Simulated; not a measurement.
## Cost against accuracy in the optics of MnH2O2 (model structure)

Aim: to see which settings the spectrum of MnH2O2 (model structure) depends on, and what each costs. The cell was made here by substitution or stacking, whether or not such a phase is known.

Method: DFT, PBE+U, plane-wave PAW, default files, scalar-relativistic, independent-particle optical response without local fields.

## 1. The structure

The cell holds 5 atoms: 1 Mn, 2 O and 2 H. Its edges and angles: a = 3.396 Å, b = 3.396 Å, c = 32.291 Å, α = 90.0°, β = 90.0°, γ = 120.0°. All Zn replaced by Mn in a single layer of ZnH2O2. Vacuum lies along c. The height across the vacuum is the one that the program set for its solve, not the one typed.

## 2. Relaxation

Spectra hang on bond lengths, so the cell is first brought to its minimum.

This step: DFT, PBE+U, plane-wave PAW, default files, scalar-relativistic, relaxation.

File input.yaml:

```yaml
crystal:
  lattice:
    - [3.39616246, 0.0, 0.0]
    - [-1.69808123, 2.94116297, 0.0]
    - [0.0, 0.0, 20.0492705]
  atoms:
    - { symbol: Mn, position: [0.33333333, 0.66666667, 0.5], spin: 4.0 }
    - { symbol: O, position: [0.0, 0.0, 0.55483282] }
    - { symbol: O, position: [0.66666667, 0.33333333, 0.44516718] }
    - { symbol: H, position: [0.0, 0.0, 0.60587236] }
    - { symbol: H, position: [0.66666667, 0.33333333, 0.39412764] }
  periodic: [true, true, false]
magnetization:
  spin_polarized: true
kpoints:
  mp_grid: { grid: [9, 9, 1] }
scf:
  occupations: { method: fermi_dirac, width: 0.05 }
hamiltonian:
  xc: pbe
  pseudopotentials: { kind: paw }
  hubbard: [{ species: Mn, l: d, u_eff: 3.9 }]
output:
  forces: true
  stress: true
relax:
  f_tol: 0.02
  max_steps: 50
  cell: {}
```

Command:

```sh
$ dft run input.yaml --threads 4 --pin off --max-ram 8192MiB --backend cpu --events-out ev --progress --plain --runs-dir out
```

Numbers of over 12 decimals in the logs are rounded to 6 here.

The program printed:

```text
[...]
- [3.390763, 0, 0]
    - [-1.695382, 2.936487, 0]
    - [0, 0, 32.290654]
  atoms:
    - { symbol: Mn, position: [0.333333, 0.666667, 0.310450] }
    - { symbol: O, position: [-3.4329076490615446e-17, -3.885780582052145e-17, 0.343527] }
    - { symbol: O, position: [0.666667, 0.333333, 0.277373] }
    - { symbol: H, position: [-3.617866088184223e-17, -3.885780582052145e-17, 0.373466] }
    - { symbol: H, position: [0.666667, 0.333333, 0.247435] }
[key lines of the parts left out:]
SCF converged after 5 iterations
Magnetization: 5.0000 μB (17.0000 up, 12.0000 down)
Free energy (F): -5065.388545 eV
Fermi energy:    -2.344157 eV
P = ½ c Tr σ = 0.0111 N/m
```

The job ended after 44 s (4 threads of Intel Xeon Platinum 8259CL at 2.50GHz (Skylake/Cascade Lake), shared host; peak memory 0.79 GiB).

With the open boundary the program solves in a cell lengthened to 32.3 Å along the normal; volumes below are of that cell.

The steps of the relaxation:

```
step  energy less that of the first step (eV)  largest force component (eV/Å)  volume (Å³)
   1                                   0.0000                          2.3219       322.54
   2                                  -0.1351                          0.8235       324.97
   3                                  -0.1503                          0.1863       322.36
   4                                  -0.1511                          0.0067       322.13
   5                                  -0.1516                          0.0012       321.52
  6*                                  -0.1509                          0.0014       321.52
  6*                                  -0.1509                          0.0014       321.52
```

Relaxation steps marked * repeat the geometry before them on a plane-wave basis chosen anew for their cell, so energy and pressure can jump there.

Forces are held to the 12 operations that the run works with; a distortion that breaks them can't arise in this run.

```
cell as run  before  after  change
      a (Å)   3.396  3.391  -0.2 %
      b (Å)   3.396  3.391  -0.2 %
```

The atoms that moved most (Å, along periodic axes as changes of fractional coordinates times the final cell, across vacuum about the mean position):

```
atom     dx     dy      dz  length
  H4  0.000  0.000  -0.088   0.088
  H5  0.000  0.000   0.088   0.088
  O3  0.000  0.000   0.031   0.031
  O2  0.000  0.000  -0.031   0.031
```

The relaxed structure:

```cif
data_structure
_symmetry_space_group_name_H-M 'P 1'
_symmetry_Int_Tables_number 1
_cell_length_a 3.3908
_cell_length_b 3.3908
_cell_length_c 32.2907
_cell_angle_alpha 90.000
_cell_angle_beta 90.000
_cell_angle_gamma 120.000
_cell_volume 321.52
loop_
_atom_site_label
_atom_site_type_symbol
_atom_site_fract_x
_atom_site_fract_y
_atom_site_fract_z
_atom_site_occupancy
Mn1 Mn 0.33333 0.66667 0.31045 1
O2 O 0.00000 0.00000 0.34353 1
O3 O 0.66667 0.33333 0.27737 1
H4 H 0.00000 0.00000 0.37347 1
H5 H 0.66667 0.33333 0.24743 1
```

The relaxation ends with a largest force component of 0.0014 eV/Å.

## 3. Spectrum

The spectrum is a sum over vertical transitions between filled and empty bands at the fixed density, so many empty bands are needed.

This step: DFT, PBE+U, plane-wave PAW, default files, scalar-relativistic, independent-particle optical response without local fields.

input.yaml, the sections that differ from step 2:

```yaml
crystal:
  lattice:
    - [3.3907633634, 0.0, 0.0]
    - [-1.6953816817, 2.9364872109, 0.0]
    - [0.0, 0.0, 19.07]
  atoms:
    - { symbol: Mn, position: [0.3333333333, 0.6666666667, 0.5], spin: 4.0 }
    - { symbol: O, position: [0.0, 0.0, 0.5560085658] }
    - { symbol: O, position: [0.6666666667, 0.3333333333, 0.4439914342] }
    - { symbol: H, position: [0.0, 0.0, 0.6067021641] }
    - { symbol: H, position: [0.6666666667, 0.3333333333, 0.3932978359] }
scf:
  occupations: { method: gaussian, width: 0.02 }
output:
  optics:
    e_range: [0, 10]
    de: 0.05
    sigma: 0.15
    nscf_kmesh: { grid: [12, 12, 1] }
    bands: { spectra_wanted_up_to: 10 }
# magnetization, kpoints, hamiltonian: as in step 2
# relax: removed
```

The program printed:

```text
[...]
Crystal: 5 atoms, lattice volume = 189.879 Å³
Basis set: ecut = 420 eV, 3723 PW (Γ)
Bands: 22, of which v1, the nominal top of the filled ones, is band 15 counted from 1 (14 counted from 0)
[...]
k-points: 12 of 81
[...]
SCF 1 converged in 15 iterations: F = -5065.388557 eV  dr2 = 8.76e-13
[...]
SCF converged after 15 iterations
Magnetization: 5.0000 μB (17.0000 up, 12.0000 down)
[...]
Free energy (F): -5065.388557 eV
[...]
Fermi energy:    -0.229641 eV
[...]
(head of the table of spectra)
# eps_inf(xx yy zz) = 1.585591 1.585591 1.533819
# eps_inf_bands = all
# eps_inf_summed_bands(xx yy zz) = 1.510832 1.510832 1.466484
# eps_inf_completed(xx yy zz) = 1.585591 1.585591 1.533819
# k_sum = mesh_cells
# eps2_relative_error = 0.0009
# eps_inf_relative_error = 0.0061
# f_sum_n_eff(xx yy zz) = 9.207636 9.207636 11.066798 of n_electrons = 29.000000
# f_sum_n_eff_momentum_only(xx yy zz) = 7.094810 7.094810 8.953467
# n_bands = 41
# n_bands_set_by = photon_energy
# valid_up_to_ev = 14.152799
# evaluated_top_ev = 99.900000
# all_electron_strengths = true
# band_completion = completed
# lanczos_steps = 10
# wanted_up_to_ev = 10.000000
# change_inside_cells = 0.0011 (estimated)
```

The job ended after 36 s (4 threads; peak memory 1.2 GiB).

This step gave:

- magnetization: 5.000 μB
- absolute magnetization: 5.000 μB
- site moments: 4.314, 0.02407, 0.02407, 0.003069, 0.003069 μB
- static polarisability along x: 0.8887 Å
- onset (0.5 % absorbance, or the direct gap if higher): 3.458 eV
- strongest absorbance peak: 8.770 eV
- peak absorbance: 5.769 %
- least direct gap on the mesh: 1.539 eV
- bands summed: 41
- spectra valid up to: 14.15 eV
- program's estimate of the k-sum error in Im epsilon: 0.09 %
- electrons in the f-sum: 9.208

The absorbance of the free sheet, E ∥ x or y has structure finer than the step of the table below, so its rows give means over 0.5 eV, whole bins alone (the curve runs from 0 to 10 eV). Peaks (eV: height): 8.20: 5.50, 8.75: 5.76.

Table of absorbance of the free sheet, E ∥ x or y by photon energy; means over each step:

```
photon energy (eV)  absorbance of the free sheet, E ∥ x or y (%)
               1.0                                             0
               1.5                                        0.0125
               2.0                                         0.135
               2.5                                         0.410
               3.0                                         0.344
               3.5                                         0.744
               4.0                                          1.44
               4.5                                          1.15
               5.0                                          1.07
               5.5                                          1.39
               6.0                                          1.49
               6.5                                          2.61
               7.0                                          3.70
               7.5                                          4.19
               8.0                                          5.14
               8.5                                          4.98
               9.0                                          5.42
               9.5                                          3.62
```

## 4. Open boundary along the normal

A sheet's results per area should not hang on the cell's height; this step tests that.

input.yaml, as its differences from that of step 3:

```diff
@@ -11,2 +11,3 @@
     - { symbol: H, position: [0.6666666667, 0.3333333333, 0.3932978359] }
+  periodic: [true, true, false]
 magnetization:
```

The program printed:

```text
[...]
Crystal: 5 atoms, lattice volume = 318.017 Å³
Basis set: ecut = 420 eV, 6239 PW (Γ)
Bands: 22, of which v1, the nominal top of the filled ones, is band 15 counted from 1 (14 counted from 0)
[...]
k-points: 12 of 81
[...]
SCF 1 converged in 16 iterations: F = -5065.388626 eV  dr2 = 6.17e-12
[...]
SCF converged after 16 iterations
Magnetization: 5.0000 μB (17.0000 up, 12.0000 down)
[...]
Free energy (F): -5065.388626 eV
[...]
Fermi energy:    -2.385501 eV
[...]
(head of the table of spectra)
# eps_inf(xx yy zz) = 1.349638 1.349638 1.318506
# eps_inf_bands = all
# eps_inf_summed_bands(xx yy zz) = 1.304115 1.304115 1.277005
# eps_inf_completed(xx yy zz) = 1.349638 1.349638 1.318506
# k_sum = mesh_cells
# eps2_relative_error = 0.0009
# eps_inf_relative_error = 0.0078
# f_sum_n_eff(xx yy zz) = 9.135320 9.135320 10.949970 of n_electrons = 29.000000
# f_sum_n_eff_momentum_only(xx yy zz) = 7.032577 7.032577 8.859335
# n_bands = 51
# n_bands_set_by = photon_energy
# valid_up_to_ev = 13.897456
# evaluated_top_ev = 100.800000
# all_electron_strengths = true
# band_completion = completed
# lanczos_steps = 9
# wanted_up_to_ev = 10.000000
# change_inside_cells = 0.0008 (estimated)
```

It took 67 s on 4 threads; peak memory 1.4 GiB; 4.1 min of CPU time.

This step gave:

```
onset (0.5 % absorbance, or the direct gap if higher) : 3.445 eV
strongest absorbance peak                             : 8.209 eV
peak absorbance                                       : 5.826 %
least direct gap on the mesh                          : 1.541 eV
bands summed                                          : 51
spectra valid up to                                   : 13.90 eV
electrons in the f-sum                                : 9.135
```

The runs together. The absorbance of the free sheet by photon energy; read off at these points:

```
photon energy (eV)  base run (%)  open boundary along the normal (%)
             1.250        2.3e-5                              2.2e-5
             1.500       0.00602                             0.00586
             1.750        0.0450                              0.0447
             2.000        0.0933                              0.0943
             2.250         0.360                               0.361
             2.500         0.425                               0.417
             2.750         0.372                               0.367
             3.000         0.341                               0.337
             3.250         0.327                               0.330
             3.500         0.618                               0.653
             3.750          1.46                                1.49
             3.850          1.51                                1.54
             4.000          1.43                                1.42
             4.250          1.34                                1.28
             4.500          1.14                                1.11
             4.750          1.01                               0.980
             5.000         0.991                               0.963
             5.250          1.38                                1.38
             5.500          1.43                                1.59
             5.750          1.28                                1.36
             6.000          1.53                                1.68
             6.250          1.68                                1.75
             6.500          2.61                                2.12
             6.750          3.66                                3.48
             7.000          3.61                                3.66
             7.250          3.71                                3.78
             7.500          4.14                                4.18
             7.750          4.79                                4.81
             8.000          5.09                                5.24
             8.200          5.50                                5.82
             8.250          5.43                                5.79
             8.500          4.40                                4.80
             8.750          5.76                                5.42
             9.000          5.54                                4.95
             9.250          4.58                                4.23
             9.500          3.48                                3.51
             9.750          3.30                                3.34
            10.000          3.74                                3.70
```

The static polarisability stays at 0.889 Å, the least direct gap stays at 1.54 eV, the onset goes from 3.46 to 3.44 eV and the strongest peak goes from 8.77 to 8.21 eV, at 1.9 times the base run's time.

## 5. Scissors of 1.5 eV

A scissors shift moves all empty bands up rigidly, as a cheap stand-in for the quasiparticle correction.

input.yaml, as its differences from that of step 4:

```diff
@@ -11,3 +11,2 @@
     - { symbol: H, position: [0.6666666667, 0.3333333333, 0.3932978359] }
-  periodic: [true, true, false]
 magnetization:
@@ -27,2 +26,3 @@
     sigma: 0.15
+    scissors: 1.5
     nscf_kmesh: { grid: [12, 12, 1] }
```

The program printed:

```text
[...]
Crystal: 5 atoms, lattice volume = 189.879 Å³
Basis set: ecut = 420 eV, 3723 PW (Γ)
Bands: 22, of which v1, the nominal top of the filled ones, is band 15 counted from 1 (14 counted from 0)
[...]
k-points: 12 of 81
[...]
SCF 1 converged in 15 iterations: F = -5065.388557 eV  dr2 = 8.76e-13
[...]
SCF converged after 15 iterations
Magnetization: 5.0000 μB (17.0000 up, 12.0000 down)
[...]
Free energy (F): -5065.388557 eV
[...]
Fermi energy:    -0.229641 eV
[...]
(head of the table of spectra)
# eps_inf(xx yy zz) = 1.491491 1.491491 1.466719
# eps_inf_bands = all
# eps_inf_summed_bands(xx yy zz) = 1.404532 1.404532 1.379330
# eps_inf_completed(xx yy zz) = 1.491491 1.491491 1.466719
# k_sum = mesh_cells
# eps2_relative_error = 0.0010
# eps_inf_relative_error = 0.0070
# f_sum_n_eff(xx yy zz) = 8.375352 8.375352 9.961460 of n_electrons = 29.000000
# f_sum_n_eff_momentum_only(xx yy zz) = 6.426304 6.426304 8.040416
# n_bands = 36
# n_bands_set_by = photon_energy
# valid_up_to_ev = 13.217369
# evaluated_top_ev = 100.400000
# all_electron_strengths = true
# band_completion = completed
# lanczos_steps = 11
# wanted_up_to_ev = 10.000000
# change_inside_cells = 0.0012 (estimated)
```

It took 36 s on 4 threads; peak memory 1.1 GiB; 2.2 min of CPU time.

Numbers from this step:

```
static polarisability along x                         : 0.7459 Å
onset (0.5 % absorbance, or the direct gap if higher) : 3.705 eV
strongest absorbance peak                             : 9.689 eV
peak absorbance                                       : 6.446 %
least direct gap on the mesh                          : 3.039 eV
bands summed                                          : 36
spectra valid up to                                   : 13.22 eV
program's estimate of the k-sum error in Im epsilon   : 0.1 %
electrons in the f-sum                                : 8.375
```

The runs together. The absorbance of the free sheet by photon energy; read off at these points:

```
photon energy (eV)  base run (%)  scissors of 1.5 eV (%)
             1.250        2.3e-5                       0
             1.500       0.00602                       0
             1.750        0.0450                       0
             2.000        0.0933                       0
             2.250         0.360                       0
             2.500         0.425                       0
             2.750         0.372                  5.0e-5
             3.000         0.341                  0.0120
             3.250         0.327                  0.0835
             3.500         0.618                   0.163
             3.750          1.46                   0.598
             3.850          1.51                   0.713
             4.000          1.43                   0.678
             4.250          1.34                   0.574
             4.500          1.14                   0.511
             4.750          1.01                   0.477
             5.000         0.991                   0.880
             5.250          1.38                    2.03
             5.500          1.43                    1.96
             5.750          1.28                    1.80
             6.000          1.53                    1.51
             6.250          1.68                    1.32
             6.500          2.61                    1.28
             6.750          3.66                    1.77
             7.000          3.61                    1.81
             7.250          3.71                    1.61
             7.500          4.14                    1.90
             7.750          4.79                    2.08
             8.000          5.09                    3.19
             8.200          5.50                    4.14
             8.250          5.43                    4.44
             8.500          4.40                    4.35
             8.750          5.76                    4.45
             9.000          5.54                    4.92
             9.250          4.58                    5.66
             9.500          3.48                    5.98
             9.700          3.22                    6.44
             9.750          3.30                    6.35
            10.000          3.74                    5.13
```

The static polarisability goes from 0.889 to 0.746 Å, the least direct gap goes from 1.54 to 3.04 eV and the onset goes from 3.46 to 3.71 eV, at about the same cost.

## 6. Runs side by side

Times are for 4 threads of Intel Xeon Platinum 8259CL at 2.50GHz (Skylake/Cascade Lake), shared host. The series side by side:

```
no.                             run  least direct gap on the mesh (eV)  static polarisability along x (Å)  onset (0.5 % absorbance, or the direct gap if higher) (eV)  time  memory (GiB)
  1                        spectrum                              1.539                             0.8887                                                       3.458  36 s           1.2
  2  open boundary along the normal                              1.541                             0.8887                                                       3.445  67 s           1.4
  3              scissors of 1.5 eV                              3.039                             0.7459                                                       3.705  36 s           1.1
```

## 7. Results

```yaml
static_polarisability_along_x: 0.889 Å
onset_0p5_absorbance_or_the_direct_gap_if_higher: 3.46 eV
strongest_absorbance_peak: 8.77 eV
peak_absorbance: 5.77 %
```

The static polarisability moves most in “scissors of 1.5 eV” (-16 %). It changes by under 1 % in “open boundary along the normal”. The absorbance passes 0.5 % only at 3.46 eV, 1.92 eV above the least direct gap: the lowest transitions are weak or forbidden for this polarisation, or few states take part. Across the runs of step 6 the least direct gap on the mesh runs from 1.54 eV (spectrum) to 3.04 eV (scissors of 1.5 eV), while the wall time spans a factor of 1.9. Excitons and phonon-assisted transitions are missing, and so are local fields. In the base run ε includes the program's bounded estimate of what the bands above those summed add. The magnetic state comes from one start and need not be the lowest. In the base run the cell is 19.1 Å high, and the in-plane polarisability is (ε − 1) times that height over 4π; a run in another cell uses its own height.

[Logs are printed without paths, hosts, clocks, repeated set-up lines and the standing remarks that a program may print on its own settings, such as how far it seeks lower states.]

[Hosts, paths, dates, database ids (printed as entryN), source tags and the programs' standing remarks are cut or masked in the printed files.]
